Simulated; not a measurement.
## SrH2O2 (model structure): what the settings do to the optical spectrum

Aim: to see which settings the spectrum of SrH2O2 (model structure) depends on, and what each costs. The structure is a model built here, which may or may not match a known phase.

Main program and level: unnamed code; DFT, PBE, plane-wave PAW, default files, scalar-relativistic, independent-particle optical response without local fields.

This is a report of a sequence of runs, with most program output left out.

**1. The structure**

The cell holds 5 atoms: 1 Sr, 2 O and 2 H. Its edges and angles: a = 4.048 Å, b = 4.048 Å, c = 29.838 Å, α = 90.0°, β = 90.0°, γ = 60.0°. All Ca replaced by Sr in a single layer of CaH2O2. Vacuum lies along c. The height across the vacuum is the one that the program set for its solve, not the one typed.

**2. Relaxation**

Spectra hang on bond lengths, so the cell is first brought to its minimum.

This step: DFT, PBE, plane-wave PAW, default files, scalar-relativistic, relaxation.

Contents of input.yaml:

```yaml
crystal:
  lattice:
    - [4.04795276, 0.0, 0.0]
    - [2.02397638, 3.50562993, 0.0]
    - [0.0, 0.0, 18.88545421]
  atoms:
    - { symbol: Sr, position: [0.66666667, 0.66666667, 0.53381324] }
    - { symbol: O, position: [0.0, 0.0, 0.47417541] }
    - { symbol: O, position: [0.33333333, 0.33333333, 0.57992418] }
    - { symbol: H, position: [0.0, 0.0, 0.42007582] }
    - { symbol: H, position: [0.33333333, 0.33333333, 0.52540945] }
  periodic: [true, true, false]
kpoints:
  mp_grid: { grid: [8, 8, 1] }
scf:
  occupations: { method: fermi_dirac, width: 0.05 }
hamiltonian:
  xc: pbe
  pseudopotentials: { kind: paw }
output:
  forces: true
  stress: true
relax:
  f_tol: 0.02
  max_steps: 50
  cell: {}
```

Run with:

```bash
$ dft run input.yaml --threads 4 --pin off --max-ram 8192MiB --backend cpu --events-out ev --progress --plain --runs-dir out
```

The job ended after 12 s (4 threads of Intel Xeon Platinum 8488C (Sapphire Rapids), shared host; peak memory 0.64 GiB).

With the open boundary the program solves in a cell lengthened to 29.8 Å along the normal; volumes below are of that cell.

Relaxation path:

| step | energy less that of the first step (eV) | largest force component (eV/Å) | volume (Å³) |
| --- | --- | --- | --- |
| 1 | 0.0000 | 2.5193 | 423.41 |
| 2 | -0.1109 | 0.8081 | 436.39 |
| 3 | -0.1637 | 0.2538 | 446.17 |
| 4 | -0.1878 | 0.1147 | 441.48 |
| 5 | -0.1890 | 0.0671 | 443.20 |
| 6 | -0.1887 | 0.0015 | 445.31 |
| 7* | -0.2034 | 0.0032 | 445.31 |
| 8 | -0.2028 | 0.0073 | 447.66 |
| 9* | -0.2040 | 0.0071 | 447.66 |

Relaxation steps marked * repeat the geometry before them on a plane-wave basis chosen anew for their cell, so energy and pressure can jump there.

The run keeps the 6 symmetry operations that it works with, so distortions that break them were not tested.

```
cell as run  before  after  change
      a (Å)   4.048  4.162  +2.8 %
      b (Å)   4.048  4.162  +2.8 %
```

The atoms that moved most (Å, along periodic axes as changes of fractional coordinates times the final cell, across vacuum about the mean position):

| atom | dx | dy | dz | length |
| --- | --- | --- | --- | --- |
| O3 | 0.000 | 0.000 | -0.099 | 0.099 |
| Sr1 | 0.000 | 0.000 | 0.091 | 0.091 |
| H4 | 0.000 | 0.000 | 0.054 | 0.054 |
| H5 | 0.000 | 0.000 | -0.049 | 0.049 |

Final coordinates:

```xyz
5
Lattice="4.1623 0.0000 0.0000 2.0811 3.6046 0.0000 0.0000 0.0000 29.8376" Properties=species:S:1:pos:R:3
Sr    4.1623    2.4031   10.1725
O     0.0000    0.0000    8.9570
O     2.0811    1.2015   10.8533
H     0.0000    0.0000    7.9876
H     2.0811    1.2015    9.8740
```

The relaxation ends with a largest force component of 0.0071 eV/Å.

**3. Spectrum**

The spectrum is a sum over vertical transitions between filled and empty bands at the fixed density, so many empty bands are needed.

This step: DFT, PBE, plane-wave PAW, default files, scalar-relativistic, independent-particle optical response without local fields.

Contents of input.yaml:

```yaml
crystal:
  lattice:
    - [4.1622521887, 0.0, 0.0]
    - [2.0811260943, 3.6046161323, 0.0]
    - [0.0, 0.0, 29.8376177666]
  atoms:
    - { symbol: Sr, position: [0.6666666667, 0.6666666667, 0.3409292554] }
    - { symbol: O, position: [0.0, 0.0, 0.3001909924] }
    - { symbol: O, position: [0.3333333333, 0.3333333333, 0.3637442862] }
    - { symbol: H, position: [0.0, 0.0, 0.267702543] }
    - { symbol: H, position: [0.3333333333, 0.3333333333, 0.3309246691] }
  periodic: [true, true, false]
kpoints:
  mp_grid: { grid: [7, 7, 1] }
scf:
  occupations: { method: fixed }
hamiltonian:
  xc: pbe
  pseudopotentials: { kind: paw }
output:
  optics:
    e_range: [0, 10]
    de: 0.05
    sigma: 0.05
    nscf_kmesh: { grid: [12, 12, 1] }
    bands: { spectra_wanted_up_to: 10 }
```

It took 19 s on 4 threads; peak memory 1.2 GiB.

This step gave:

| Item | Value |
| --- | --- |
| static polarisability along x | 0.6505 Å |
| onset (0.5 % absorbance, or the direct gap if higher) | 3.569 eV |
| strongest absorbance peak | 7.981 eV |
| peak absorbance | 6.056 % |
| least direct gap on the mesh | 3.569 eV |
| bands summed | 43 |
| spectra valid up to | 12.82 eV |
| program's estimate of the k-sum error in Im epsilon | 0.07 % |
| electrons in the f-sum | 10.78 |

The absorbance of the free sheet, E ∥ x or y has structure finer than the step of the table below, so its rows give means over 0.5 eV, whole bins alone (the curve runs from 0 to 10 eV). Peaks (eV: height): 6.90: 3.34, 7.35: 3.74, 8.00: 5.98, 8.35: 5.04, 9.20: 5.55.

The absorbance of the free sheet, E ∥ x or y by photon energy; means over each step:

```
photon energy (eV)  absorbance of the free sheet, E ∥ x or y (%)
               3.0                                             0
               3.5                                         0.423
               4.0                                         0.940
               4.5                                         0.701
               5.0                                         0.872
               5.5                                         0.899
               6.0                                          1.01
               6.5                                          1.57
               7.0                                          2.84
               7.5                                          3.64
               8.0                                          5.14
               8.5                                          3.90
               9.0                                          4.47
               9.5                                          4.04
```

**4. Line width, 0.2 eV**

The broadening is typed; it stands in for lifetimes and for the finite mesh, and it sets peak heights.

input.yaml, as its differences from that of step 3:

```diff
@@ -23,3 +23,3 @@
     de: 0.05
-    sigma: 0.05
+    sigma: 0.2
     nscf_kmesh: { grid: [12, 12, 1] }
```

It took 19 s on 4 threads; peak memory 1.3 GiB; 71 s of CPU time.

This step gave:

| Quantity | Value |
| --- | --- |
| static polarisability along x | 0.6508 Å |
| strongest absorbance peak | 7.905 eV |
| peak absorbance | 5.358 % |
| bands summed | 46 |
| spectra valid up to | 13.08 eV |
| program's estimate of the k-sum error in Im epsilon | 0.04 % |
| electrons in the f-sum | 11.03 |

The absorbance of the free sheet has structure finer than the step of the table below, so its rows give means over 0.25 eV, whole bins alone (the curve runs from 0 to 10 eV). Peaks (eV: height): base run 6.900: 3.34, 7.350: 3.74, 8.000: 5.98, 8.350: 5.04, 9.200: 5.55; line width, 0.2 eV 7.900: 5.36, 9.150: 4.79.

The runs together. Table of absorbance of the free sheet by photon energy; means over each step:

```
photon energy (eV)  base run (%)  line width, 0.2 eV (%)
              3.00             0                  1.9e-4
              3.25             0                  0.0268
              3.50         0.284                   0.378
              3.75          1.09                   0.930
              4.00         0.936                   0.940
              4.25         0.802                   0.810
              4.50         0.698                   0.712
              4.75         0.701                   0.738
              5.00         0.907                   0.873
              5.25         0.911                   0.909
              5.50         0.902                   0.901
              5.75         0.880                   0.911
              6.00          1.03                    1.02
              6.25          1.18                    1.19
              6.50          1.40                    1.56
              6.75          2.57                    2.43
              7.00          2.87                    2.84
              7.25          3.05                    3.03
              7.50          3.14                    3.53
              7.75          5.18                    4.84
              8.00          5.32                    5.17
              8.25          4.65                    4.62
              8.50          3.81                    3.90
              8.75          3.29                    3.58
              9.00          4.56                    4.42
              9.25          4.71                    4.60
              9.50          4.17                    4.12
              9.75          3.74                    3.82
```

The static polarisability hardly moves (0.6505 to 0.6508 Å), the least direct gap stays at 3.57 eV, the onset stays at 3.57 eV and the strongest peak goes from 7.98 to 7.90 eV, at about the same cost.

**5. Outcome**

* static polarisability along x: 0.650 Å
* onset (0.5 % absorbance, or the direct gap if higher): 3.57 eV
* strongest absorbance peak: 7.98 eV
* peak absorbance: 6.06 %

In words: The static polarisability changes by under 1 % in “line width, 0.2 eV”. In the base run the highest peak of the absorbance is 6.1 % of normally incident light, at 7.98 eV (E ∥ x, up to 10 eV). Excitons and phonon-assisted transitions are missing, and so are local fields; PBE gaps are as a rule too small, which pulls the onset down and the polarisability up. In the base run ε includes the program's bounded estimate of what the bands above those summed add. In the base run the cell is 29.8 Å high, and the in-plane polarisability is (ε − 1) times that height over 4π; a run in another cell uses its own height.

[Logs are printed without paths, hosts, clocks, repeated set-up lines and the standing remarks that a program may print on its own settings, such as how far it seeks lower states.]

[Hosts, paths, dates, database ids (printed as entryN), source tags and the programs' standing remarks are cut or masked in the printed files.]
